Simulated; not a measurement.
# Y_Al (0) in a 54-atom cell of AlN (F-43m)

Aim: the structure, spin and electronic states of Y_Al in AlN (F-43m) with charge 0. The model is a cell of 54 host atoms with 1 Al taken out and 1 Y put in.

Calculated with an electronic-structure code; plane-wave PAW DFT, r2SCAN; relaxation and single points of a defect supercell.

## Step 1: Set-up

The cell holds 54 atoms: 26 Al, 27 N and 1 Y. Cell: a = 9.269 Å, b = 9.269 Å, c = 9.269 Å, α = 60.0°, β = 60.0°, γ = 60.0°. It derives from AlN (space group F-43m). Nearest the centre at fractional (0.333, 0.667, 0.667): Y35 at 0.00 Å, N34 at 1.89 Å, N18 at 1.89 Å, N30 at 1.89 Å, N36 at 1.89 Å, Al23 at 3.09 Å, Al31 at 3.09 Å, Al21 at 3.09 Å.

As a file:

```xyz
54
Lattice="0.0000 6.5542 6.5542 6.5542 0.0000 6.5542 6.5542 6.5542 0.0000" Properties=species:S:1:pos:R:3 pbc="T T T"
Al    0.0000    0.0000    0.0000
N     1.0924    1.0924    1.0924
Al    2.1847    2.1847    0.0000
N     3.2771    3.2771    1.0924
Al    4.3695    4.3695    0.0000
N     5.4618    5.4618    1.0924
Al    2.1847    0.0000    2.1847
N     3.2771    1.0924    3.2771
Al    4.3695    2.1847    2.1847
N     5.4618    3.2771    3.2771
Al    6.5542    4.3695    2.1847
N     7.6466    5.4618    3.2771
Al    4.3695    0.0000    4.3695
N     5.4618    1.0924    5.4618
Al    6.5542    2.1847    4.3695
N     7.6466    3.2771    5.4618
Al    8.7389    4.3695    4.3695
N     9.8313    5.4618    5.4618
Al    0.0000    2.1847    2.1847
N     1.0924    3.2771    3.2771
Al    2.1847    4.3695    2.1847
N     3.2771    5.4618    3.2771
Al    4.3695    6.5542    2.1847
N     5.4618    7.6466    3.2771
Al    2.1847    2.1847    4.3695
N     3.2771    3.2771    5.4618
Al    4.3695    4.3695    4.3695
N     5.4618    5.4618    5.4618
Al    6.5542    6.5542    4.3695
N     7.6466    7.6466    5.4618
Al    4.3695    2.1847    6.5542
N     5.4618    3.2771    7.6466
Al    6.5542    4.3695    6.5542
N     7.6466    5.4618    7.6466
Y     8.7389    6.5542    6.5542
N     9.8313    7.6466    7.6466
Al    0.0000    4.3695    4.3695
N     1.0924    5.4618    5.4618
Al    2.1847    6.5542    4.3695
N     3.2771    7.6466    5.4618
Al    4.3695    8.7389    4.3695
N     5.4618    9.8313    5.4618
Al    2.1847    4.3695    6.5542
N     3.2771    5.4618    7.6466
Al    4.3695    6.5542    6.5542
N     5.4618    7.6466    7.6466
Al    6.5542    8.7389    6.5542
N     7.6466    9.8313    7.6466
Al    4.3695    4.3695    8.7389
N     5.4618    5.4618    9.8313
Al    6.5542    6.5542    8.7389
N     7.6466    7.6466    9.8313
Al    8.7389    8.7389    8.7389
N     9.8313    9.8313    9.8313
```

The host's dielectric constants go in as inputs: 4.64 for the electrons alone, 8.51 with the ions, computed on the host (DFPT, PBEsol, on the r2SCAN cell), and a cell off the functional's own equilibrium shifts the ionic part.

The cell's shortest repeat is 9.3 Å.

## Step 2: Geometry, r2SCAN

Random displacements of about 0.05 Å break the site symmetry at the start, so that the relaxation can reach a distorted minimum if there is one. Forces are taken at one point at (¼, ¼, ¼).

Contents of q0.relax/input.yaml:

```yaml
crystal:
  lattice:
    - [0.0, 6.55418986, 6.55418986]
    - [6.55418986, 0.0, 6.55418986]
    - [6.55418986, 6.55418986, 0.0]
  atoms:
    - { symbol: Al, position: [0.0, 0.0, 0.0] }
    - { symbol: "N", position: [0.08333333, 0.08333333, 0.08333333] }
    - { symbol: Al, position: [0.0, 0.0, 0.33333333] }
    - { symbol: "N", position: [0.08333333, 0.08333333, 0.41666667] }
    - { symbol: Al, position: [0.0, 0.0, 0.66666667] }
    - { symbol: "N", position: [0.08333333, 0.08333333, 0.75] }
    - { symbol: Al, position: [0.0, 0.33333333, 0.0] }
    - { symbol: "N", position: [0.08333333, 0.41666667, 0.08333333] }
    - { symbol: Al, position: [0.0, 0.33333333, 0.33333333] }
    - { symbol: "N", position: [0.08333333, 0.41666667, 0.41666667] }
    - { symbol: Al, position: [0.0, 0.33333333, 0.66666667] }
    - { symbol: "N", position: [0.08333333, 0.41666667, 0.75] }
    - { symbol: Al, position: [0.0, 0.66666667, 0.0] }
    - { symbol: "N", position: [0.08333333, 0.75, 0.08333333] }
    - { symbol: Al, position: [0.0, 0.66666667, 0.33333333] }
    - { symbol: "N", position: [0.08333333, 0.75, 0.41666667] }
    - { symbol: Al, position: [0.0, 0.66666667, 0.66666667] }
    - { symbol: "N", position: [0.08333333, 0.75, 0.75] }
    - { symbol: Al, position: [0.33333333, 0.0, 0.0] }
    - { symbol: "N", position: [0.41666667, 0.08333333, 0.08333333] }
    - { symbol: Al, position: [0.33333333, 0.0, 0.33333333] }
    - { symbol: "N", position: [0.41666667, 0.08333333, 0.41666667] }
    - { symbol: Al, position: [0.33333333, 0.0, 0.66666667] }
    - { symbol: "N", position: [0.41666667, 0.08333333, 0.75] }
    - { symbol: Al, position: [0.33333333, 0.33333333, 0.0] }
    - { symbol: "N", position: [0.41666667, 0.41666667, 0.08333333] }
    - { symbol: Al, position: [0.33333333, 0.33333333, 0.33333333] }
    - { symbol: "N", position: [0.41666667, 0.41666667, 0.41666667] }
    - { symbol: Al, position: [0.33333333, 0.33333333, 0.66666667] }
    - { symbol: "N", position: [0.41666667, 0.41666667, 0.75] }
    - { symbol: Al, position: [0.33333333, 0.66666667, 0.0] }
    - { symbol: "N", position: [0.41666667, 0.75, 0.08333333] }
    - { symbol: Al, position: [0.33333333, 0.66666667, 0.33333333] }
    - { symbol: "N", position: [0.41666667, 0.75, 0.41666667] }
    - { symbol: "Y", position: [0.33333333, 0.66666667, 0.66666667] }
    - { symbol: "N", position: [0.41666667, 0.75, 0.75] }
    - { symbol: Al, position: [0.66666667, 0.0, 0.0] }
    - { symbol: "N", position: [0.75, 0.08333333, 0.08333333] }
    - { symbol: Al, position: [0.66666667, 0.0, 0.33333333] }
    - { symbol: "N", position: [0.75, 0.08333333, 0.41666667] }
    - { symbol: Al, position: [0.66666667, 0.0, 0.66666667] }
    - { symbol: "N", position: [0.75, 0.08333333, 0.75] }
    - { symbol: Al, position: [0.66666667, 0.33333333, 0.0] }
    - { symbol: "N", position: [0.75, 0.41666667, 0.08333333] }
    - { symbol: Al, position: [0.66666667, 0.33333333, 0.33333333] }
    - { symbol: "N", position: [0.75, 0.41666667, 0.41666667] }
    - { symbol: Al, position: [0.66666667, 0.33333333, 0.66666667] }
    - { symbol: "N", position: [0.75, 0.41666667, 0.75] }
    - { symbol: Al, position: [0.66666667, 0.66666667, 0.0] }
    - { symbol: "N", position: [0.75, 0.75, 0.08333333] }
    - { symbol: Al, position: [0.66666667, 0.66666667, 0.33333333] }
    - { symbol: "N", position: [0.75, 0.75, 0.41666667] }
    - { symbol: Al, position: [0.66666667, 0.66666667, 0.66666667] }
    - { symbol: "N", position: [0.75, 0.75, 0.75] }
  host:
    repeats: [3, 3, 3]
    atoms:
      - { symbol: Al, position: [0.0, 0.0, 0.0] }
      - { symbol: "N", position: [0.25, 0.25, 0.25] }
basis:
  ecutwfc: 500
  xc_grid: 2
hamiltonian:
  xc: r2scan
  pseudopotentials: { kind: paw, paw: { folder: soft_1 } }
kpoints:
  mp_grid: { grid: [1, 1, 1], shift: [0.25, 0.25, 0.25] }
scf:
  occupations: { method: fixed }
  max_iter: 60
output:
  forces: true
  charged_corrections:
    epsilon: 4.64
    static_epsilon: 8.51
    defect_position: [0.333333, 0.666667, 0.666667]
relax:
  f_tol: 0.02
  max_steps: 80
  random_displacement: { amplitude: 0.05, seed: 611 }
checkpoint:
  write: "../q0.relax.run"
  compress: false
  write_wavefunctions: true
  write_every: 100000
```

Started as:

```
dft run input.yaml --threads 4 --pin off --max-ram 7536MiB --backend cpu --events-out ev --progress --plain --runs-dir out
```

Numbers of over 12 decimals in the logs are rounded to 6 here.

Output:

```text
[... repeated set-up lines and file paths are left out, and long positions are rounded to six places ...]
Engine: dft, aarch64-unknown-linux-gnu
Pseudopotentials: kind: paw
Pseudopotential: Al, paw, valence charge 3, recommended cutoff 500 eV (meta_gga), soft_1/Al.paw
Pseudopotential: N, paw, valence charge 5, recommended cutoff 500 eV (meta_gga), soft_1/N.paw
Pseudopotential: Y, paw, valence charge 11, recommended cutoff 500 eV (meta_gga), soft_1/Y.paw
Functional definition: r2SCAN
  parameter k0 = 0.174
  parameter k1 = 0.065
  parameter a1 = 4.9479
  exchange = r2scan_x(k0 = k0, k1 = k1, a1 = a1)
  correlation = r2scan_c
Crystal: 54 atoms, lattice volume = 563.102 Å³
Basis set: ecut = 500 eV, 14331 PW (Γ), exchange–correlation on 144×144×144 points (8 copies of the dense FFT grid, shifted against one another)
Bands: 166, of which v1, the nominal top of the filled ones, is band 112 counted from 1 (111 counted from 0)
Symmetry: 1 space group operations
k-points: 1
Non-local potential: Al, projectors of the file, l = 0: 2, l = 1: 2, l = 2: 1
Non-local potential: N, projectors of the file, l = 0: 2, l = 1: 2, l = 2: 1
Non-local potential: Y, projectors of the file, l = 0: 3, l = 1: 2, l = 2: 2, l = 3: 1
PAW form: soft (Blöchl's): semilocal exchange-correlation on the pseudo side does not see the compensation charge
PAW frozen core: Al, regenerated for the run's functional (the file was generated under x = pbe(κ = 0.804, μ = 0.219515), c = pbe(β = 0.066725))
PAW frozen core: N, regenerated for the run's functional (the file was generated under x = pbe(κ = 0.804, μ = 0.219515), c = pbe(β = 0.066725))
PAW frozen core: Y, regenerated for the run's functional (the file was generated under x = pbe(κ = 0.804, μ = 0.219515), c = pbe(β = 0.066725))
PAW one-centre angular grid: Al, 302 points (default); XC on 160 Gauss nodes
PAW one-centre angular grid: N, 302 points (default); XC on 160 Gauss nodes
PAW one-centre angular grid: Y, 590 points (default); XC on 160 Gauss nodes
Initial density: superposition of atomic densities (chi_scale 0.1, normalization cell, long waves kept (reshape's long-wave potential 0.16 eV rms))
Initial wavefunctions: pseudopotential atomic-orbital guess
Functional: x = r2scan, c = r2scan; τ floored in thin density (d = 2e-4 eV/Å³)
SCF iter   1: F=—  HF=-28411.454271 eV  |F-HF|=—  |Δ(HF+E_count)|=         —  Δρ=1.38e-1  dr2=1.42e2  dr2_τ=1.57e1  ethr=3.10e-3  ⟨swp⟩=4.0  Hψ=545  notcnv=0  defer=48
preconditioner: auto → Resta (q_TF=auto, 2.340 Å⁻¹)  ε∞=3.4  [insulator: Δε(μ)=5.293 eV  Ē_g=14.943 eV  n_scr=112 (ndim 8)  ℏωp=23.0 eV  f_vac=0.000  ε∞_Penn≈3.4]
SCF iter   2: F=—  HF=-28375.678258 eV  |F-HF|=—  |Δ(HF+E_count)|=    3.58e1  Δρ=4.88e-2  dr2=1.25e1  dr2_τ=2.75e0  ethr=3.10e-3  ⟨swp⟩=4.0  Hψ=339  notcnv=0  defer=51
SCF iter   3: F=—  HF=-28377.249394 eV  |F-HF|=—  |Δ(HF+E_count)|=    1.57e0  Δρ=2.35e-2  dr2=2.20e0  dr2_τ=1.56e-1  ethr=3.10e-3  ⟨swp⟩=4.0  Hψ=292  notcnv=0  defer=50
SCF iter   4: F=—  HF=-28377.492311 eV  |F-HF|=—  |Δ(HF+E_count)|=   2.43e-1  Δρ=3.74e-3  dr2=5.13e-2  dr2_τ=1.75e-2  ethr=9.84e-4  ⟨swp⟩=3.0  Hψ=227  notcnv=0  defer=50
SCF iter   5: F=—  HF=-28377.504789 eV  |F-HF|=—  |Δ(HF+E_count)|=   1.25e-2  Δρ=1.01e-3  dr2=5.15e-3  dr2_τ=8.00e-4  ethr=2.29e-5  ⟨swp⟩=3.0  Hψ=223  notcnv=0  defer=52
SCF iter   6: F=—  HF=-28377.504846 eV  |F-HF|=—  |Δ(HF+E_count)|=   5.69e-5  Δρ=4.18e-4  dr2=8.70e-4  dr2_τ=1.52e-4  ethr=2.30e-6  ⟨swp⟩=2.0  Hψ=229  notcnv=0  defer=52
SCF iter   7: F=—  HF=-28377.504893 eV  |F-HF|=—  |Δ(HF+E_count)|=   4.67e-5  Δρ=9.44e-5  dr2=4.39e-5  dr2_τ=1.83e-6  ethr=3.88e-7  ⟨swp⟩=2.0  Hψ=203  notcnv=0  defer=52
SCF iter   8: F=-28377.504902 eV  HF=-28377.504905 eV  |F-HF|=3.59e-6  |Δ(HF+E_count)|=   1.28e-5  Δρ=3.15e-5  dr2=5.35e-6  dr2_τ=6.98e-7  ethr=4.46e-9  ⟨swp⟩=4.0  Hψ=474  notcnv=0
SCF 1 converged in 8 iterations: F = -28377.504902 eV  dr2 = 5.35e-6
  greatest PAW one-centre occupation: 0.998 electrons in one spin orbital (limit 2), on the Y atom at site 34 (counted from 0), in its partial waves of l = 0
relax step   1: F+E_penalty+E_count = -28377.50490184 eV  Δ(F+E_penalty+E_count) = +0.000e0 eV  max|allowed force component| = 6.362e0 eV/Å  Δτ_max = 0.0000 Å  (8 SCF iters, dr2 threshold 1.00e-5 eV, accepted)
[... the SCF cycles and remarks between the steps are left out from here to the last step ...]
relax step   2: F+E_penalty+E_count = -28382.21926916 eV  Δ(F+E_penalty+E_count) = -4.714e0 eV  max|allowed force component| = 1.580e0 eV/Å  Δτ_max = 0.1951 Å  (6 SCF iters, dr2 threshold 1.00e-4 eV, accepted)
relax step   3: F+E_penalty+E_count = -28382.45668277 eV  Δ(F+E_penalty+E_count) = -2.374e-1 eV  max|allowed force component| = 3.212e0 eV/Å  Δτ_max = 0.2000 Å  (6 SCF iters, dr2 threshold 1.00e-4 eV, accepted)
relax step   4: F+E_penalty+E_count = -28382.97786199 eV  Δ(F+E_penalty+E_count) = -5.212e-1 eV  max|allowed force component| = 1.797e-1 eV/Å  Δτ_max = 0.1873 Å  (5 SCF iters, dr2 threshold 1.00e-4 eV, accepted)
relax step   5: F+E_penalty+E_count = -28382.97734532 eV  Δ(F+E_penalty+E_count) = +5.167e-4 eV  max|allowed force component| = 2.770e-1 eV/Å  Δτ_max = 0.0539 Å  (6 SCF iters, dr2 threshold 2.02e-6 eV, rejected (line search))
relax step   6: F+E_penalty+E_count = -28382.98334898 eV  Δ(F+E_penalty+E_count) = -5.487e-3 eV  max|allowed force component| = 1.153e-1 eV/Å  Δτ_max = 0.0189 Å  (6 SCF iters, accepted)
relax step   7: F+E_penalty+E_count = -28382.98641823 eV  Δ(F+E_penalty+E_count) = -3.069e-3 eV  max|allowed force component| = 1.134e-2 eV/Å  Δτ_max = 0.0039 Å  (5 SCF iters, dr2 threshold 8.30e-7 eV, accepted)
iter 1 solved again at ethr=6.70e-11 eV; its pass at ethr=3.10e-3 eV (dr2=1.50e-7 eV) is discarded
SCF iter   1: F=—  HF=-28382.986418 eV  |F-HF|=—  |Δ(HF+E_count)|=         —  Δρ=5.25e-6  dr2=1.50e-7  dr2_τ=2.49e-8  ethr=6.70e-11  ⟨swp⟩=1.0  Hψ=391  notcnv=0  defer=50
SCF iter   2: F=-28382.986418 eV  HF=-28382.986418 eV  |F-HF|=6.57e-9  |Δ(HF+E_count)|=   1.06e-8  Δρ=1.78e-6  dr2=1.77e-8  dr2_τ=4.21e-9  ethr=4.46e-11  ⟨swp⟩=2.0  Hψ=488  notcnv=0
SCF 8 converged in 2 iterations: F = -28382.986418 eV  dr2 = 1.77e-8
relax step   8: F+E_penalty+E_count = -28382.98641830 eV  Δ(F+E_penalty+E_count) = -6.970e-8 eV  max|allowed force component| = 1.136e-2 eV/Å  Δτ_max = 0.0000 Å  (2 SCF iters, accepted)
NSCF: frozen V_eff on 1 k-points
the band table was solved once a step of the walk had ended and its energy, with any forces and stress, was formed, with the checks that follow a solve (938 applications of the Hamiltonian). They found nothing against the state; [...]
iter 1 solved again at ethr=7.89e-12 eV; its pass at ethr=3.10e-3 eV (dr2=1.77e-8 eV) is discarded
SCF iter   1: F=—  HF=-28382.986418 eV  |F-HF|=—  |Δ(HF+E_count)|=         —  Δρ=1.78e-6  dr2=1.77e-8  dr2_τ=4.21e-9  ethr=7.89e-12  ⟨swp⟩=1.0  Hψ=461  notcnv=0
SCF iter   2: F=-28382.986418 eV  HF=-28382.986418 eV  |F-HF|=2.92e-9  |Δ(HF+E_count)|=   5.58e-9  Δρ=1.11e-6  dr2=7.04e-9  dr2_τ=1.95e-10  ethr=7.89e-12  ⟨swp⟩=2.0  Hψ=282  notcnv=0
SCF 9 converged in 2 iterations: F = -28382.986418 eV  dr2 = 7.04e-9
NSCF: frozen V_eff on 1 k-points
the band table was solved once a step of the walk had ended and its energy, with any forces and stress, was formed, with the checks that follow a solve (641 applications of the Hamiltonian). They found nothing against the state; [...]
SCF converged after 2 iterations
Free energy (F): -28382.986418 eV
Harris-Foulkes:  -28382.986418 eV  (|F-HF|=2.92e-9)
Internal energy: -28382.986418 eV  (E = F + TS)
E sigma→0 (E₀):  -28382.986418 eV
Fermi energy:    7.333088 eV
--- Per-component energies (eV) ---
  E_band       = 262.280842
  E_kinetic    = 4583.540136
  E_local      = -6320.978163  (includes V_loc(G=0)·N_el)
  E_nonlocal   = 1197.065757
  E_hartree    = 2355.733263
  E_xc         = -2746.425433
  E_vxc        = -3391.796666  (∫ρ·V_xc dr)
  E_paw        = -18694.547595  (= ΣΔE_a)
  E_vpaw       = -698.199776  (= ΣTr[D̂ρ^β])
  E_aug_tail   = -0.000207  (compensation charges beyond the density's cutoff)
  E_vtau       = 181.183394  (kinetic-family band-sum trace: ∫τ·v_τ [+ j·A + Jᵃ·Aᵃ] dr)
  E_ewald      = -8754.859162
  E_core_change = -2.515013  (= ΣΔE_core)
  E_smearing   = -0.000000  (= −TS)
  E_closure    = 0.000000  (closes the sum)
  Σ components = -28382.986418   (vs F -28382.986418, Δ=0.00e0)
--- Forces (eV/Å), atoms counted from 1 ---
  atom   1  Al     0.00222748     0.00253792     0.00103623
  atom   2  N      0.00165989    -0.00485927    -0.00132776
  [... 2 atoms left out ...]
  atom   5  Al     0.00590119    -0.00102056     0.00548989
  [... 12 atoms left out ...]
  atom  18  N     -0.00032450    -0.00707096    -0.00493681
  [... 4 atoms left out ...]
  atom  23  Al     0.00013462     0.00195601    -0.00065420
  [... 1 atom left out ...]
  atom  25  Al     0.00489992     0.00465441     0.00377461
  [... 4 atoms left out ...]
  atom  30  N     -0.00188496    -0.00066310    -0.00632152
  atom  31  Al     0.00007188    -0.00053605     0.00338441
  [... 2 atoms left out ...]
  atom  34  N     -0.00085677    -0.00025119    -0.00205214
  atom  35  Y      0.00647325     0.01077924     0.01028081
  atom  36  N     -0.00983628    -0.00933089    -0.01119063
  [... 16 atoms left out ...]
  atom  53  Al     0.00253907    -0.00477540    -0.00185247
  [... 1 atom left out ...]
  max |Σ_I F_I| component: 2.47e-2 eV/Å
--- Band table (eV) ---
  k-point 0: bands = ["-33.0855", "-13.0870", "-13.0864", "-13.0682", [... 158 left out ...] "18.5767", "18.6405", "18.6406", "18.9063"]
--- Relaxed structure (8 steps of the walk, 7 accepted, 0 SCFs on fresh bases) ---
  F+E_penalty+E_count = -28382.98641830 eV   max|allowed force component| = 1.136e-2 eV/Å
  atoms:
    - { symbol: Al, position: [6.89421700910464e-5, 0.001365, -0.001285] }
    - { symbol: N, position: [0.083861, 0.084966, 0.082312] }
    [... 2 atoms left out ...]
    - { symbol: Al, position: [-0.005826, 0.005551, 0.666570] }
    [... 12 atoms left out ...]
    - { symbol: N, position: [0.051044, 0.762709, 0.760064] }
    [... 4 atoms left out ...]
    - { symbol: Al, position: [0.334417, 0.004609, 0.666390] }
    [... 1 atom left out ...]
    - { symbol: Al, position: [0.334563, 0.328799, 0.002914] }
    [... 4 atoms left out ...]
    - { symbol: N, position: [0.428124, 0.385586, 0.760062] }
    - { symbol: Al, position: [0.334418, 0.669090, 0.001901] }
    [... 2 atoms left out ...]
    - { symbol: N, position: [0.428190, 0.762828, 0.382709] }
    - { symbol: Y, position: [0.332385, 0.666952, 0.664094] }
    - { symbol: N, position: [0.427017, 0.761650, 0.758935] }
    [... 16 atoms left out ...]
    - { symbol: Al, position: [0.669997, 0.669073, 0.666396] }
    [... 1 atom left out ...]
```

Run time: 64 s. Hardware: 4 threads of Arm Neoverse V1, shared host; peak memory 1.2 GiB; 4.1 min of CPU time.

Relaxation path:

| step | energy less that of the first step (eV) | largest force component (eV/Å) |
| --- | --- | --- |
| 1 | 0.0000 | 6.3620 |
| 2 | -4.7144 | 1.5797 |
| 3 | -4.9518 | 3.2117 |
| 4 | -5.4730 | 0.1797 |
| 5 | -5.4724 | 0.2770 |
| 6 | -5.4784 | 0.1153 |
| 7 | -5.4815 | 0.0113 |
| 8 | -5.4815 | 0.0114 |

Relaxation step 5 was tried and not accepted.

The atoms that moved most (Å, from the sites as typed, ahead of the random displacement, the mean shift of all atoms taken out):

```csv
atom,dx,dy,dz,length
N34,-0.141,-0.141,0.148,0.248
N30,-0.140,0.147,-0.140,0.247
N18,0.147,-0.139,-0.140,0.246
N36,0.133,0.133,0.133,0.230
Al33,-0.037,-0.037,0.017,0.055
Al29,-0.036,0.016,-0.037,0.054
Al17,0.016,-0.036,-0.036,0.054
Al51,-0.033,-0.013,0.034,0.050
```

The largest force component ends at 0.0114 eV/Å, within the tolerance of 0.02 eV/Å. The energy fell by 5.48 eV, counted from the randomly displaced start.

Neighbours of Y35 at the end:

```csv
atom,distance (Å)
N18,2.129
N30,2.130
N34,2.130
N36,2.151
Al33,3.118
Al17,3.118
Al29,3.118
Al51,3.136
Al21,3.137
Al47,3.137
Al5,3.137
Al13,3.138
Al25,3.138
Al23,3.150
Al53,3.150
Al31,3.151
```

(Continued in part 2 of 2.)

[Logs are printed without paths, hosts, clocks, repeated set-up lines and the standing remarks that a program may print on its own settings, such as how far it seeks lower states.]

[Hosts, paths, dates, database ids (printed as entryN), source tags and the programs' standing remarks are cut or masked in the printed files.]

[A defect's name tells the site on which it was built; relaxed atoms can leave that site.]

[For some hosts the program warned that the k-mesh of the response run may be too coarse for force constants and the static dielectric constant; such warnings are not shown here.]
